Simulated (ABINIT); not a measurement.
# Absorbed share of light in a thin GaP film, by ray optics and with interference

A thin semiconductor film on glass may serve as a detector or a photoelectrode, and its designer needs to know how much of the incident light it absorbs. Adding the intensities of successive passes gives a quick answer, but a film thinner than the wavelength also has interference. Both sums are made here for zinc-blende GaP at normal incidence. The first attempt at the optical constants contains an error, which a check exposes and which is then corrected.

## Data and optical constants

| quantity | symbol | value | unit | origin |
| --- | --- | --- | --- | --- |
| origin of the cell | cell | measured (diffraction) | – | structure |
| k-point mesh of the calculation | k | 12×12×12 | – | setting of the run |
| Lorentzian broadening of the spectrum | η | 0.1 | eV | setting of the run |
| least direct gap | E_g^dir | 1.735 | eV | computed [1] |
| photon energy | E | 2.138 | eV | chosen condition |
| ε₁ at that energy | ε_1 | 16.61 | – | computed [2] |
| ε₂ at that energy | ε_2 | 1.388 | – | computed [2] |
| film thickness | d | 330 | nm | chosen condition |
| refractive index of the substrate | n_s | 1.45 | – | chosen condition |

[1] Computed: ABINIT 10.8.3, DFT, PBEsol, plane waves with norm-conserving potentials (PseudoDojo), scalar-relativistic, ground state, bands on a dense mesh and velocity matrix elements.

[2] Computed: ABINIT 10.8.3, DFT, PBEsol, plane waves with norm-conserving potentials (PseudoDojo), scalar-relativistic, independent-particle linear optical response without local fields.

Constants: hc = 1239.8 eV nm.

The starting structure came from the Crystallography Open Database. The photon energy lies 0.403 eV above the computed direct gap. Its wavelength is

λ = hc/E = 1239.8 eV nm / 2.138 eV = 579.9 nm

In a uniform, non-magnetic medium, Maxwell's equations allow a plane wave exp[i(2πNz/λ − ωt)] if N² = ε, with N = n + iκ. The modulus gives n² + κ² = |ε| and the real part gives n² − κ² = ε₁. Half their sum is n²:

|ε| = √(16.61² + 1.388²) = 16.67

n = √[(|ε| + ε₁)/2] = √[(16.67 + 16.61)/2] = 4.079

The imaginary part of ε carries the absorption, so its root is taken as the extinction coefficient:

κ = √ε₂ = √1.388 = 1.178

## The check and the repair

These values should return ε₁ through n² − κ². By its construction n² exceeds ε₁ by only 0.03, so κ² must be 0.03 as well. The value just found has κ² = 1.388, and n² − κ² comes out near 15 instead of 16.61.

The fault is that the root was taken of the imaginary part alone. Squaring n + iκ puts −κ² into the real part, while the imaginary part is the cross term:

ε₂ = 2nκ

κ = ε₂/(2n) = 1.388/(2 × 4.079) = 0.1701

Its square is 0.03 to one figure, as required. The false value would have made the absorption coefficient about seven times too large.

## Absorption depth and reflections

The intensity goes as the squared modulus of the field and therefore decays as e^(−αz):

α = 4πκ/λ = 4π × 0.1701/(579.9 nm) × 10⁷ nm/cm = 36900 cm⁻¹

The absorption depth 1/α is about 270 nm, somewhat less than the film thickness. One pass transmits

τ = e^(−αd) = exp(−36900 cm⁻¹ × 330×10⁻⁷ cm) = 0.296

Continuity of the tangential fields gives Fresnel's reflectivity, |(N₁ − N₂)/(N₁ + N₂)|². For the front face, against air,

R₁ = [(4.079 − 1)² + 0.1701²]/[(4.079 + 1)² + 0.1701²] = 9.509/25.83 = 0.368

and for the back face, against the substrate,

R₂ = [(4.079 − 1.45)² + 0.1701²]/[(4.079 + 1.45)² + 0.1701²] = 6.941/30.60 = 0.227

## Adding intensities

A share 1 − R₁ enters the film, and the first pass absorbs 1 − τ of it:

A₁ = (1 − R₁)(1 − τ) = (1 − 0.368) × (1 − 0.296) = 0.445

Of the light that entered, the back face returns a share R₂τ for a second pass. Each full round trip multiplies the remaining intensity by R₁R₂τ². If phases are ignored, the geometric series gives

A = (1 − R₁)(1 − τ)(1 + R₂τ)/(1 − R₁R₂τ²)

A = 0.4748/(1 − 0.007319) = 0.4748/0.9927 = 0.478

## The coating

A lossless quarter-wave layer of index n_c delays the wave reflected at its lower face by half a period. The two reflections cancel if their amplitudes are equal:

(n_c − 1)/(n_c + 1) = (n − n_c)/(n + n_c), hence n_c = √n

n_c = √4.079 = 2.02

d_c = λ/(4n_c) = 579.9 nm/(4 × 2.02) = 71.8 nm

This neglects κ, which is only about 4 % of n. The layer cancels the reflection of the front face; light returned by the substrate face still escapes through it.

## Adding amplitudes

The optical thickness of the film, counted in half wavelengths, is

2nd/λ = 2 × 4.079 × 330 nm/579.9 nm = 4.64

This is nearer to 4.5, an odd number of quarter wavelengths, than to 5. The film's index is higher than that of either neighbour, so r₁ and r₂ have opposite signs, and near 4.5 the round-trip factor p makes the two reflected waves add. Summing the same series of passes with amplitudes gives Airy's formula, r = (r₁ + r₂p)/(1 + r₁r₂p).

amplitudes for the coherent sum: r = (r₁ + r₂p)/(1 + r₁r₂p), with R = ∣r∣², T = n_s∣t₁t₂∣²∣p∣/∣1 + r₁r₂p∣², t₁ = 1 + r₁, t₂ = 1 + r₂ (from n, κ, d and λ above):

| quantity | real part | imaginary part |
| --- | --- | --- |
| r₁ = (1 − N)/(1 + N) | −0.607 | −0.0132 |
| r₂ = (N − n_s)/(N + n_s) | 0.476 | 0.0161 |
| p = exp(4πiNd/λ) | −0.185 | −0.231 |
| R and T of the film | 0.446 | 0.131 |

The absorbed share is what is neither reflected nor transmitted:

1 − R − T = 1 − 0.446 − 0.131 = 0.423

| quantity | estimate | reference | unit | estimate less reference |
| --- | --- | --- | --- | --- |
| absorbed share, all passes | 0.478 | 0.423 (a) | – | +0.0550 (+13.0 %) |
| absorbed share, single pass | 0.445 | 0.423 (a) | – | +0.022 (+5.2 %) |
| front-face reflectivity, against the reflectance of the whole film | 0.368 | 0.446 (a) | – | −0.0780 (−17.5 %) |

(a) Exact coherent solution for the same film (Airy's formula with the complex index).

The reference is exact for a flat, uniform film with these same constants. It tests the neglect of phase and says nothing about the constants themselves.

The intensity sum is too high by 0.0550, or 13 %, because interference sends more light back. The wave returning once from the back face carries less than 0.01 of the incident intensity, but its amplitude is about 0.09. Against a front amplitude of about 0.6, the cross term can reach 2 × 0.6 × 0.09 ≈ 0.11. The phase of p allows about six tenths of that, so the reflectance rises by roughly 0.07 above what the intensity sum gives. Absorption bears most of this loss and transmission the rest.

The single-pass estimate lies closer to the reference only because two errors offset each other: it omits the absorption on later passes and also the extra reflection.

A film about 25 nm thicker would have an optical thickness near 5 half wavelengths. The reflected waves would then oppose each other, and the intensity sum would be too low. That sum suits films whose optical thickness varies by more than a quarter wavelength, or exceeds the coherence length of the light; a smooth film as thin as this one needs the amplitudes.

## What limits the answer

The limiting input is ε₂, through the position of the absorption edge. Semilocal bands put the gap of such a semiconductor too low, by an amount that can reach about 1 eV, whereas the photon is only 0.403 eV above the computed direct edge. The gap of GaP is indirect, in the computed bands as in the real crystal, and phonon-assisted absorption across it is not included in ε₂. Clear orange crystals of real GaP transmit yellow light of this wavelength. The absorbed share found here therefore belongs to the computed constants and is not a forecast for a real film at 579.9 nm. Mesh sampling and broadening also affect ε₂ this close to the computed edge.

At fixed n, α is proportional to ε₂. Near the present value the intensity-sum absorption grows roughly as ε₂ to the power 0.4; for weak absorption, where 1 − τ ≈ αd, it becomes proportional to ε₂ and vanishes with it.

The interference correction also depends strongly on n, which varies nearly as √ε₁. An index 10 % lower, a plausible error when the gap is too small, would shift the optical thickness by almost half of a half wavelength and could reverse the sign of the correction. The coating is much less sensitive: its ideal index would change by only about 5 %.

Wall times in the study that this comes from, which may hold more runs than are used here (ABINIT, PBEsol, GaP, 2 atoms, k-mesh 12×12×12, cutoff 90 Ry), on shared hosts:

| run | hardware | wall time |
| --- | --- | --- |
| SCF | 2 MPI ranks of Arm Neoverse V2 | 2 min |
| optical spectrum | 2 threads of Arm Neoverse V2 | 0.61 s |

Each time is that of one step. Some steps read the files of earlier runs, which need not all be listed here.
